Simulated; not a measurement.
**Charge state 0 of S_i (6-fold void) in CdS (P6_3mc)**

One charge state (0) of a self-interstitial in CdS (P6_3mc), run in a cell of 72 host atoms with 1 S put in.

Main program and level: unnamed code; plane-wave PAW DFT, r2SCAN; relaxation and single points of a defect supercell.

### Step 1. The structure

The cell holds 73 atoms: 36 Cd and 37 S. Cell: a = 12.492 Å, b = 12.492 Å, c = 13.535 Å, α = 90.0°, β = 90.0°, γ = 120.0°. It derives from CdS (space group P6_3mc). Nearest the centre at fractional (0.667, 0.667, 0.094): S73 at 0.00 Å, Cd66 at 2.72 Å, S68 at 2.72 Å, S60 at 2.72 Å, Cd58 at 2.72 Å, S36 at 2.72 Å, Cd34 at 2.72 Å, Cd65 at 3.20 Å.

Screening for the image-charge correction: ε∞ = (6.29, 6.29, 6.38), ε0 = (9.82, 9.82, 10.49), computed on the host (DFPT, PBEsol, on the r2SCAN cell), and a cell off the functional's own equilibrium shifts the ionic part.

The cell's shortest repeat is 12.5 Å.

### Step 2. Relaxing the atoms, r2SCAN

Each atom starts 0.05 Å or so off its site in a random direction: a symmetric start keeps its symmetry, and would miss off-centre moves and Jahn–Teller distortions. Forces are taken at one point at (¼, ¼, ¼).

q0.relax/input.yaml

```yaml
crystal:
  lattice:
    - [12.49167632, -9.0e-08, 0.0]
    - [-6.24583809, 10.81810907, 0.0]
    - [0.0, 0.0, 13.53501317]
  atoms:
    - { symbol: Cd, position: [0.22222222, 0.11111111, 0.25005262] }
    - { symbol: Cd, position: [0.11111111, 0.22222222, 5.262e-05] }
    - { symbol: S, position: [0.22222222, 0.11111111, 0.43844738] }
    - { symbol: S, position: [0.11111111, 0.22222222, 0.18844738] }
    - { symbol: Cd, position: [0.22222222, 0.11111111, 0.75005262] }
    - { symbol: Cd, position: [0.11111111, 0.22222222, 0.50005262] }
    - { symbol: S, position: [0.22222222, 0.11111111, 0.93844738] }
    - { symbol: S, position: [0.11111111, 0.22222222, 0.68844738] }
    - { symbol: Cd, position: [0.22222222, 0.44444444, 0.25005262] }
    - { symbol: Cd, position: [0.11111111, 0.55555556, 5.262e-05] }
    - { symbol: S, position: [0.22222222, 0.44444444, 0.43844738] }
    - { symbol: S, position: [0.11111111, 0.55555556, 0.18844738] }
    - { symbol: Cd, position: [0.22222222, 0.44444444, 0.75005262] }
    - { symbol: Cd, position: [0.11111111, 0.55555556, 0.50005262] }
    - { symbol: S, position: [0.22222222, 0.44444444, 0.93844738] }
    - { symbol: S, position: [0.11111111, 0.55555556, 0.68844738] }
    - { symbol: Cd, position: [0.22222222, 0.77777778, 0.25005262] }
    - { symbol: Cd, position: [0.11111111, 0.88888889, 5.262e-05] }
    - { symbol: S, position: [0.22222222, 0.77777778, 0.43844738] }
    - { symbol: S, position: [0.11111111, 0.88888889, 0.18844738] }
    - { symbol: Cd, position: [0.22222222, 0.77777778, 0.75005262] }
    - { symbol: Cd, position: [0.11111111, 0.88888889, 0.50005262] }
    - { symbol: S, position: [0.22222222, 0.77777778, 0.93844738] }
    - { symbol: S, position: [0.11111111, 0.88888889, 0.68844738] }
    - { symbol: Cd, position: [0.55555556, 0.11111111, 0.25005262] }
    - { symbol: Cd, position: [0.44444444, 0.22222222, 5.262e-05] }
    - { symbol: S, position: [0.55555556, 0.11111111, 0.43844738] }
    - { symbol: S, position: [0.44444444, 0.22222222, 0.18844738] }
    - { symbol: Cd, position: [0.55555556, 0.11111111, 0.75005262] }
    - { symbol: Cd, position: [0.44444444, 0.22222222, 0.50005262] }
    - { symbol: S, position: [0.55555556, 0.11111111, 0.93844738] }
    - { symbol: S, position: [0.44444444, 0.22222222, 0.68844738] }
    - { symbol: Cd, position: [0.55555556, 0.44444444, 0.25005262] }
    - { symbol: Cd, position: [0.44444444, 0.55555556, 5.262e-05] }
    - { symbol: S, position: [0.55555556, 0.44444444, 0.43844738] }
    - { symbol: S, position: [0.44444444, 0.55555556, 0.18844738] }
    - { symbol: Cd, position: [0.55555556, 0.44444444, 0.75005262] }
    - { symbol: Cd, position: [0.44444444, 0.55555556, 0.50005262] }
    - { symbol: S, position: [0.55555556, 0.44444444, 0.93844738] }
    - { symbol: S, position: [0.44444444, 0.55555556, 0.68844738] }
    - { symbol: Cd, position: [0.55555556, 0.77777778, 0.25005262] }
    - { symbol: Cd, position: [0.44444444, 0.88888889, 5.262e-05] }
    - { symbol: S, position: [0.55555556, 0.77777778, 0.43844738] }
    - { symbol: S, position: [0.44444444, 0.88888889, 0.18844738] }
    - { symbol: Cd, position: [0.55555556, 0.77777778, 0.75005262] }
    - { symbol: Cd, position: [0.44444444, 0.88888889, 0.50005262] }
    - { symbol: S, position: [0.55555556, 0.77777778, 0.93844738] }
    - { symbol: S, position: [0.44444444, 0.88888889, 0.68844738] }
    - { symbol: Cd, position: [0.88888889, 0.11111111, 0.25005262] }
    - { symbol: Cd, position: [0.77777778, 0.22222222, 5.262e-05] }
    - { symbol: S, position: [0.88888889, 0.11111111, 0.43844738] }
    - { symbol: S, position: [0.77777778, 0.22222222, 0.18844738] }
    - { symbol: Cd, position: [0.88888889, 0.11111111, 0.75005262] }
    - { symbol: Cd, position: [0.77777778, 0.22222222, 0.50005262] }
    - { symbol: S, position: [0.88888889, 0.11111111, 0.93844738] }
    - { symbol: S, position: [0.77777778, 0.22222222, 0.68844738] }
    - { symbol: Cd, position: [0.88888889, 0.44444444, 0.25005262] }
    - { symbol: Cd, position: [0.77777778, 0.55555556, 5.262e-05] }
    - { symbol: S, position: [0.88888889, 0.44444444, 0.43844738] }
    - { symbol: S, position: [0.77777778, 0.55555556, 0.18844738] }
    - { symbol: Cd, position: [0.88888889, 0.44444444, 0.75005262] }
    - { symbol: Cd, position: [0.77777778, 0.55555556, 0.50005262] }
    - { symbol: S, position: [0.88888889, 0.44444444, 0.93844738] }
    - { symbol: S, position: [0.77777778, 0.55555556, 0.68844738] }
    - { symbol: Cd, position: [0.88888889, 0.77777778, 0.25005262] }
    - { symbol: Cd, position: [0.77777778, 0.88888889, 5.262e-05] }
    - { symbol: S, position: [0.88888889, 0.77777778, 0.43844738] }
    - { symbol: S, position: [0.77777778, 0.88888889, 0.18844738] }
    - { symbol: Cd, position: [0.88888889, 0.77777778, 0.75005262] }
    - { symbol: Cd, position: [0.77777778, 0.88888889, 0.50005262] }
    - { symbol: S, position: [0.88888889, 0.77777778, 0.93844738] }
    - { symbol: S, position: [0.77777778, 0.88888889, 0.68844738] }
    - { symbol: S, position: [0.666667, 0.666667, 0.09425] }
  host:
    repeats: [3, 3, 2]
    atoms:
      - { symbol: Cd, position: [0.66666667, 0.33333333, 0.50010523] }
      - { symbol: Cd, position: [0.33333333, 0.66666667, 0.00010523] }
      - { symbol: S, position: [0.66666667, 0.33333333, 0.87689477] }
      - { symbol: S, position: [0.33333333, 0.66666667, 0.37689477] }
basis:
  ecutwfc: 500
  xc_grid: 2
hamiltonian:
  xc: r2scan
  pseudopotentials: { kind: paw, paw: { folder: soft_1 } }
kpoints:
  mp_grid: { grid: [1, 1, 1], shift: [0.25, 0.25, 0.25] }
scf:
  occupations: { method: fixed }
  max_iter: 100
output:
  forces: true
  charged_corrections:
    epsilon: [6.29, 6.29, 6.38]
    static_epsilon: [9.82, 9.82, 10.49]
    defect_position: [0.666667, 0.666667, 0.09425]
relax:
  f_tol: 0.02
  max_steps: 80
  random_displacement: { amplitude: 0.05, seed: 8272 }
checkpoint:
  write: "../q0.relax.run"
  compress: false
  write_wavefunctions: true
  write_every: 100000
```

Launch:

```bash
dft run input.yaml --threads 5 --pin off --max-ram 37683MiB --backend cuda --events-out ev --progress --plain --runs-dir out
```

Numbers of over 12 decimals in the logs are rounded to 6 here.

What it wrote:

```text
[... repeated set-up lines and file paths are left out, and long positions are rounded to six places ...]
Engine: dft, x86_64-unknown-linux-gnu
Pseudopotentials: kind: paw
Pseudopotential: Cd, paw, valence charge 20, recommended cutoff 500 eV (meta_gga), soft_1/Cd.paw
Pseudopotential: S, paw, valence charge 6, recommended cutoff 500 eV (meta_gga), soft_1/S.paw
Functional definition: r2SCAN
  parameter k0 = 0.174
  parameter k1 = 0.065
  parameter a1 = 4.9479
  exchange = r2scan_x(k0 = k0, k1 = k1, a1 = a1)
  correlation = r2scan_c
device memory: the entry about to start is reckoned to put 8.7 GiB on a device that reports 78.6 GiB free
GPU FFT provider: cuFFT
GPU libraries: cuBLAS 13.8.2, cuFFT 12.4.0, cuSOLVER 12.3.4
Crystal: 73 atoms, lattice volume = 1829.072 Å³
Basis set: ecut = 500 eV, 46549 PW (Γ), exchange–correlation on 192×192×200 points (8 copies of the dense FFT grid, shifted against one another)
Bands: 566, of which v1, the nominal top of the filled ones, is band 471 counted from 1 (470 counted from 0)
Symmetry: 1 space group operations
k-points: 1
Non-local potential: Cd, projectors of the file, l = 0: 3, l = 1: 2, l = 2: 2, l = 3: 1
Non-local potential: S, projectors of the file, l = 0: 2, l = 1: 2, l = 2: 1
PAW form: soft (Blöchl's): semilocal exchange-correlation on the pseudo side does not see the compensation charge
PAW frozen core: Cd, regenerated for the run's functional (the file was generated under x = pbe(κ = 0.804, μ = 0.219515), c = pbe(β = 0.066725))
PAW frozen core: S, regenerated for the run's functional (the file was generated under x = pbe(κ = 0.804, μ = 0.219515), c = pbe(β = 0.066725))
PAW one-centre angular grid: Cd, 590 points (default); XC on 160 Gauss nodes
PAW one-centre angular grid: S, 302 points (default); XC on 160 Gauss nodes
Initial density: superposition of atomic densities (chi_scale 0.1, normalization cell, long waves kept (reshape's long-wave potential 0.17 eV rms))
Initial wavefunctions: pseudopotential atomic-orbital guess
GPU buffer pool allocated for 921600 grid points (all kernels)
GPU transforms: local potential and band sums: pruned to the plane-wave sphere, on 96×96×100
Functional: x = r2scan, c = r2scan; τ floored in thin density (d = 2e-4 eV/Å³)
iter 1 solved again at ethr=1.77e-3 eV; its pass at ethr=3.10e-3 eV (dr2=1.67e1 eV) is discarded
SCF iter   1: F=—  HF=-331226.055433 eV  |F-HF|=—  |Δ(HF+E_count)|=         —  Δρ=3.20e-2  dr2=1.66e1  dr2_τ=5.78e-1  ethr=1.77e-3  ⟨swp⟩=1.0  Hψ=2254  notcnv=0  defer=90
preconditioner: auto → Resta (q_TF=auto, 2.443 Å⁻¹)  ε∞=4.3  [insulator: Δε(μ)=0.171 eV  Ē_g=12.197 eV  n_scr=442 (ndim 8)  ℏωp=22.2 eV  f_vac=0.077  ε∞_Penn≈4.3]
SCF iter   2: F=—  HF=-331225.117408 eV  |F-HF|=—  |Δ(HF+E_count)|=   9.38e-1  Δρ=1.58e-2  dr2=3.62e0  dr2_τ=3.40e-1  ethr=1.77e-3  ⟨swp⟩=4.0  Hψ=950  notcnv=0  defer=93
SCF iter   3: F=—  HF=-331225.867539 eV  |F-HF|=—  |Δ(HF+E_count)|=   7.50e-1  Δρ=5.40e-3  dr2=4.92e-1  dr2_τ=1.30e-2  ethr=3.85e-4  ⟨swp⟩=2.0  Hψ=921  notcnv=0  defer=93
SCF iter   4: F=—  HF=-331225.969208 eV  |F-HF|=—  |Δ(HF+E_count)|=   1.02e-1  Δρ=3.50e-3  dr2=2.87e-1  dr2_τ=5.16e-3  ethr=5.22e-5  ⟨swp⟩=3.0  Hψ=807  notcnv=0  defer=93
SCF iter   5: F=—  HF=-331225.993348 eV  |F-HF|=—  |Δ(HF+E_count)|=   2.41e-2  Δρ=3.72e-3  dr2=3.45e-1  dr2_τ=6.29e-3  ethr=3.04e-5  ⟨swp⟩=2.0  Hψ=805  notcnv=0  defer=93
SCF iter   6: F=—  HF=-331225.993000 eV  |F-HF|=—  |Δ(HF+E_count)|=   3.49e-4  Δρ=2.03e-3  dr2=9.76e-2  dr2_τ=6.34e-4  ethr=3.04e-5  ⟨swp⟩=2.0  Hψ=477  notcnv=0  defer=93
SCF iter   7: F=—  HF=-331225.997844 eV  |F-HF|=—  |Δ(HF+E_count)|=   4.84e-3  Δρ=9.92e-4  dr2=1.99e-2  dr2_τ=2.17e-4  ethr=1.04e-5  ⟨swp⟩=2.0  Hψ=477  notcnv=0  defer=93
SCF iter   8: F=—  HF=-331225.959544 eV  |F-HF|=—  |Δ(HF+E_count)|=   3.83e-2  Δρ=4.87e-4  dr2=4.08e-3  dr2_τ=5.22e-5  ethr=2.11e-6  ⟨swp⟩=2.0  Hψ=767  notcnv=0  defer=90
SCF iter   9: F=—  HF=-331225.984998 eV  |F-HF|=—  |Δ(HF+E_count)|=   2.55e-2  Δρ=2.20e-4  dr2=7.87e-4  dr2_τ=1.64e-5  ethr=4.33e-7  ⟨swp⟩=2.0  Hψ=894  notcnv=0  defer=90
SCF iter  10: F=—  HF=-331225.984965 eV  |F-HF|=—  |Δ(HF+E_count)|=   3.32e-5  Δρ=6.56e-5  dr2=1.05e-4  dr2_τ=3.45e-6  ethr=8.35e-8  ⟨swp⟩=2.0  Hψ=803  notcnv=0  defer=90
SCF iter  11: F=-331225.984975 eV  HF=-331225.984976 eV  |F-HF|=5.99e-7  |Δ(HF+E_count)|=   1.11e-5  Δρ=2.26e-5  dr2=7.30e-6  dr2_τ=3.25e-7  ethr=1.06e-9  ⟨swp⟩=3.0  Hψ=2171  notcnv=0
SCF 1 converged in 11 iterations: F = -331225.984975 eV  dr2 = 7.30e-6
  greatest PAW one-centre occupation: 1.002 electrons in one spin orbital (limit 2), on the Cd atom at site 56 (counted from 0), in its partial waves of l = 0
relax step   1: F+E_penalty+E_count = -331225.98497518 eV  Δ(F+E_penalty+E_count) = +0.000e0 eV  max|allowed force component| = 9.566e-1 eV/Å  Δτ_max = 0.0000 Å  (11 SCF iters, dr2 threshold 1.00e-5 eV, accepted)
[... the SCF cycles and remarks between the steps are left out from here to the last step ...]
relax step   2: F+E_penalty+E_count = -331227.14514438 eV  Δ(F+E_penalty+E_count) = -1.160e0 eV  max|allowed force component| = 6.193e-1 eV/Å  Δτ_max = 0.1969 Å  (7 SCF iters, dr2 threshold 5.72e-5 eV, accepted)
relax step   3: F+E_penalty+E_count = -331227.46359253 eV  Δ(F+E_penalty+E_count) = -3.184e-1 eV  max|allowed force component| = 9.246e-1 eV/Å  Δτ_max = 0.1897 Å  (6 SCF iters, dr2 threshold 2.40e-5 eV, accepted)
relax step   4: F+E_penalty+E_count = -331227.86368610 eV  Δ(F+E_penalty+E_count) = -4.001e-1 eV  max|allowed force component| = 1.001e0 eV/Å  Δτ_max = 0.1853 Å  (6 SCF iters, dr2 threshold 1.00e-4 eV, accepted)
relax step   5: F+E_penalty+E_count = -331228.18134957 eV  Δ(F+E_penalty+E_count) = -3.177e-1 eV  max|allowed force component| = 5.344e-1 eV/Å  Δτ_max = 0.1948 Å  (5 SCF iters, dr2 threshold 1.00e-4 eV, accepted)
relax step   6: F+E_penalty+E_count = -331228.43952172 eV  Δ(F+E_penalty+E_count) = -2.582e-1 eV  max|allowed force component| = 7.449e-1 eV/Å  Δτ_max = 0.2000 Å  (6 SCF iters, dr2 threshold 8.13e-5 eV, accepted)
relax step   7: F+E_penalty+E_count = -331228.68258012 eV  Δ(F+E_penalty+E_count) = -2.431e-1 eV  max|allowed force component| = 6.057e-1 eV/Å  Δτ_max = 0.1935 Å  (6 SCF iters, dr2 threshold 1.00e-4 eV, accepted)
relax step   8: F+E_penalty+E_count = -331228.92963263 eV  Δ(F+E_penalty+E_count) = -2.471e-1 eV  max|allowed force component| = 4.173e-1 eV/Å  Δτ_max = 0.1968 Å  (6 SCF iters, dr2 threshold 1.00e-4 eV, accepted)
relax step   9: F+E_penalty+E_count = -331229.12056913 eV  Δ(F+E_penalty+E_count) = -1.909e-1 eV  max|allowed force component| = 3.296e-1 eV/Å  Δτ_max = 0.2000 Å  (6 SCF iters, dr2 threshold 8.27e-5 eV, accepted)
relax step  10: F+E_penalty+E_count = -331229.25069725 eV  Δ(F+E_penalty+E_count) = -1.301e-1 eV  max|allowed force component| = 1.336e-1 eV/Å  Δτ_max = 0.2000 Å  (6 SCF iters, dr2 threshold 5.16e-5 eV, accepted)
relax step  11: F+E_penalty+E_count = -331229.25862411 eV  Δ(F+E_penalty+E_count) = -7.927e-3 eV  max|allowed force component| = 1.326e-1 eV/Å  Δτ_max = 0.1698 Å  (7 SCF iters, dr2 threshold 2.93e-6 eV, accepted)
relax step  12: F+E_penalty+E_count = -331229.27198753 eV  Δ(F+E_penalty+E_count) = -1.336e-2 eV  max|allowed force component| = 1.449e-2 eV/Å  Δτ_max = 0.0659 Å  (7 SCF iters, dr2 threshold 2.89e-6 eV, accepted)
iter 1 solved again at ethr=2.80e-11 eV; its pass at ethr=3.10e-3 eV (dr2=2.64e-7 eV) is discarded
SCF iter   1: F=—  HF=-331229.271988 eV  |F-HF|=—  |Δ(HF+E_count)|=         —  Δρ=2.99e-6  dr2=2.64e-7  dr2_τ=6.99e-9  ethr=2.80e-11  ⟨swp⟩=2.0  Hψ=1507  notcnv=0  defer=91
SCF iter   2: F=—  HF=-331229.271988 eV  |F-HF|=—  |Δ(HF+E_count)|=   1.75e-9  Δρ=1.79e-6  dr2=1.03e-7  dr2_τ=2.77e-9  ethr=2.80e-11  ⟨swp⟩=2.0  Hψ=917  notcnv=0  defer=91
SCF iter   3: F=-331229.271988 eV  HF=-331229.271988 eV  |F-HF|=3.55e-9  |Δ(HF+E_count)|=   3.00e-8  Δρ=4.97e-7  dr2=8.11e-9  dr2_τ=8.43e-10  ethr=1.06e-11  ⟨swp⟩=4.0  Hψ=1769  notcnv=0
SCF 13 converged in 3 iterations: F = -331229.271988 eV  dr2 = 8.11e-9
relax step  13: F+E_penalty+E_count = -331229.27198756 eV  Δ(F+E_penalty+E_count) = -2.276e-8 eV  max|allowed force component| = 1.453e-2 eV/Å  Δτ_max = 0.0000 Å  (3 SCF iters, accepted)
NSCF: frozen V_eff on 1 k-points
the band table was solved once a step of the walk had ended and its energy, with any forces and stress, was formed, with the checks that follow a solve (2797 applications of the Hamiltonian). They found nothing against the state; [...]
iter 1 solved again at ethr=1.00e-12 eV; its pass at ethr=3.10e-3 eV (dr2=8.21e-9 eV) is discarded
SCF iter   1: F=—  HF=-331229.271988 eV  |F-HF|=—  |Δ(HF+E_count)|=         —  Δρ=4.97e-7  dr2=8.11e-9  dr2_τ=8.43e-10  ethr=1.00e-12  ⟨swp⟩=2.0  Hψ=2041  notcnv=0
SCF iter   2: F=-331229.271988 eV  HF=-331229.271988 eV  |F-HF|=1.69e-9  |Δ(HF+E_count)|=   3.20e-9  Δρ=3.17e-7  dr2=3.91e-9  dr2_τ=4.17e-11  ethr=1.00e-12  ⟨swp⟩=3.0  Hψ=1136  notcnv=0
SCF 14 converged in 2 iterations: F = -331229.271988 eV  dr2 = 3.91e-9
NSCF: frozen V_eff on 1 k-points
the band table was solved once a step of the walk had ended and its energy, with any forces and stress, was formed, with the checks that follow a solve (1996 applications of the Hamiltonian). They found nothing against the state; [...]
SCF converged after 2 iterations
Free energy (F): -331229.271988 eV
Harris-Foulkes:  -331229.271988 eV  (|F-HF|=1.69e-9)
Internal energy: -331229.271988 eV  (E = F + TS)
E sigma→0 (E₀):  -331229.271988 eV
Fermi energy:    6.950834 eV
--- Per-component energies (eV) ---
  E_band       = -19369.761282
  E_kinetic    = 19757.087830
  E_local      = -146784.243258  (includes V_loc(G=0)·N_el)
  E_nonlocal   = 5645.821715
  E_hartree    = 66821.938536
  E_xc         = -8453.168097
  E_vxc        = -11089.225165  (∫ρ·V_xc dr)
  E_paw        = -171218.432703  (= ΣΔE_a)
  E_vpaw       = -21233.859434  (= ΣTr[D̂ρ^β])
  E_aug_tail   = 0.000381  (compensation charges beyond the density's cutoff)
  E_vtau       = 690.780915  (kinetic-family band-sum trace: ∫τ·v_τ [+ j·A + Jᵃ·Aᵃ] dr)
  E_ewald      = -96973.883493
  E_core_change = -24.392899  (= ΣΔE_core)
  E_smearing   = -0.000000  (= −TS)
  E_closure    = 0.000000  (closes the sum)
  Σ components = -331229.271988   (vs F -331229.271988, Δ=0.00e0)
--- Forces (eV/Å), atoms counted from 1 ---
  atom   1  Cd     0.00761774    -0.00303935    -0.00592159
  atom   2  Cd    -0.00266481     0.00243610     0.00198087
  [... 31 atoms left out ...]
  atom  34  Cd     0.00301784     0.00927837     0.00829779
  [... 1 atom left out ...]
  atom  36  S     -0.00144488     0.00590846     0.00029051
  [... 4 atoms left out ...]
  atom  41  Cd     0.00740353     0.00017504    -0.00061226
  [... 16 atoms left out ...]
  atom  58  Cd    -0.00042306    -0.00083453    -0.00376604
  [... 1 atom left out ...]
  atom  60  S     -0.00325874     0.00878998    -0.00765910
  [... 4 atoms left out ...]
  atom  65  Cd    -0.00493088     0.00799504     0.00334142
  atom  66  Cd     0.00939942    -0.00488087     0.00083495
  [... 1 atom left out ...]
  atom  68  S     -0.00230574     0.00079843     0.00111221
  [... 2 atoms left out ...]
  atom  71  S      0.00185749    -0.00002373    -0.01064152
  [... 1 atom left out ...]
  atom  73  S     -0.00735731    -0.00948147     0.00648293
  max |Σ_I F_I| component: 7.26e-4 eV/Å
--- Band table (eV) ---
  k-point 0: bands = ["-97.6955", "-97.6495", "-97.6435", "-97.6409", [... 558 left out ...] "13.9200", "13.9621", "13.9713", "14.0182"]
--- Relaxed structure (13 steps of the walk, 13 accepted, 0 SCFs on fresh bases) ---
  F+E_penalty+E_count = -331229.27198756 eV   max|allowed force component| = 1.453e-2 eV/Å
  atoms:
    - { symbol: Cd, position: [0.207037, 0.102131, 0.250542] }
    - { symbol: Cd, position: [0.109681, 0.226257, -0.001397] }
    [... 31 atoms left out ...]
    - { symbol: Cd, position: [0.448218, 0.556735, 0.002017] }
    [... 1 atom left out ...]
    - { symbol: S, position: [0.439188, 0.547699, 0.190631] }
    [... 4 atoms left out ...]
    - { symbol: Cd, position: [0.557671, 0.771831, 0.246406] }
    [... 16 atoms left out ...]
    - { symbol: Cd, position: [0.783284, 0.576621, -0.032972] }
    [... 1 atom left out ...]
    - { symbol: S, position: [0.724664, 0.449484, 0.179284] }
    [... 4 atoms left out ...]
    - { symbol: Cd, position: [0.896817, 0.795976, 0.256415] }
    - { symbol: Cd, position: [0.780201, 0.898574, -0.001873] }
    [... 1 atom left out ...]
    - { symbol: S, position: [0.778534, 0.898322, 0.186554] }
    [... 2 atoms left out ...]
    - { symbol: S, position: [0.899579, 0.802631, 0.922517] }
    [... 1 atom left out ...]
    - { symbol: S, position: [0.752275, 0.625040, 0.145404] }
```

The job ended after 25 s (1 × NVIDIA H100 80GB HBM3 with 5 threads of AMD EPYC 7R13 (Zen 3), shared host; peak memory 3.1 GiB).

Step by step:

```csv
step,energy less that of the first step (eV),largest force component (eV/Å)
1,0.0000,0.9566
2,-1.1602,0.6193
3,-1.4786,0.9246
4,-1.8787,1.0015
5,-2.1964,0.5344
6,-2.4545,0.7449
7,-2.6976,0.6057
8,-2.9447,0.4173
9,-3.1356,0.3296
10,-3.2657,0.1336
11,-3.2736,0.1326
12,-3.2870,0.0145
13,-3.2870,0.0145
```

The atoms that moved most (Å, from the sites as typed, ahead of the random displacement, the mean shift of all atoms taken out):

```csv
atom,dx,dy,dz,length
S73,1.333,-0.447,0.693,1.567
S60,0.002,-1.144,-0.124,1.151
Cd58,-0.060,0.231,-0.447,0.506
Cd33,-0.207,-0.313,0.123,0.395
S71,-0.018,0.272,-0.215,0.347
S28,-0.114,-0.243,-0.021,0.269
Cd57,0.176,-0.075,0.119,0.225
Cd65,-0.011,0.200,0.087,0.218
```

The largest force component ends at 0.0145 eV/Å, within the tolerance of 0.02 eV/Å. The energy fell by 3.29 eV, counted from the randomly displaced start.

Neighbours of S73 at the end:

```csv
atom,distance (Å)
S60,2.093
Cd65,2.494
Cd58,2.565
Cd33,3.145
S68,3.309
S36,3.581
S71,3.650
S39,3.751
```

Among the atoms that came to bonding distance: S60–S73 2.09 Å (from 2.72).

(Continued in part 2 of 2.)

[Logs are printed without paths, hosts, clocks, repeated set-up lines and the standing remarks that a program may print on its own settings, such as how far it seeks lower states.]

[Hosts, paths, dates, database ids (printed as entryN), source tags and the programs' standing remarks are cut or masked in the printed files.]

[A defect's name tells the site on which it was built; relaxed atoms can leave that site.]

[For some hosts the program warned that the k-mesh of the response run may be too coarse for force constants and the static dielectric constant; such warnings are not shown here.]
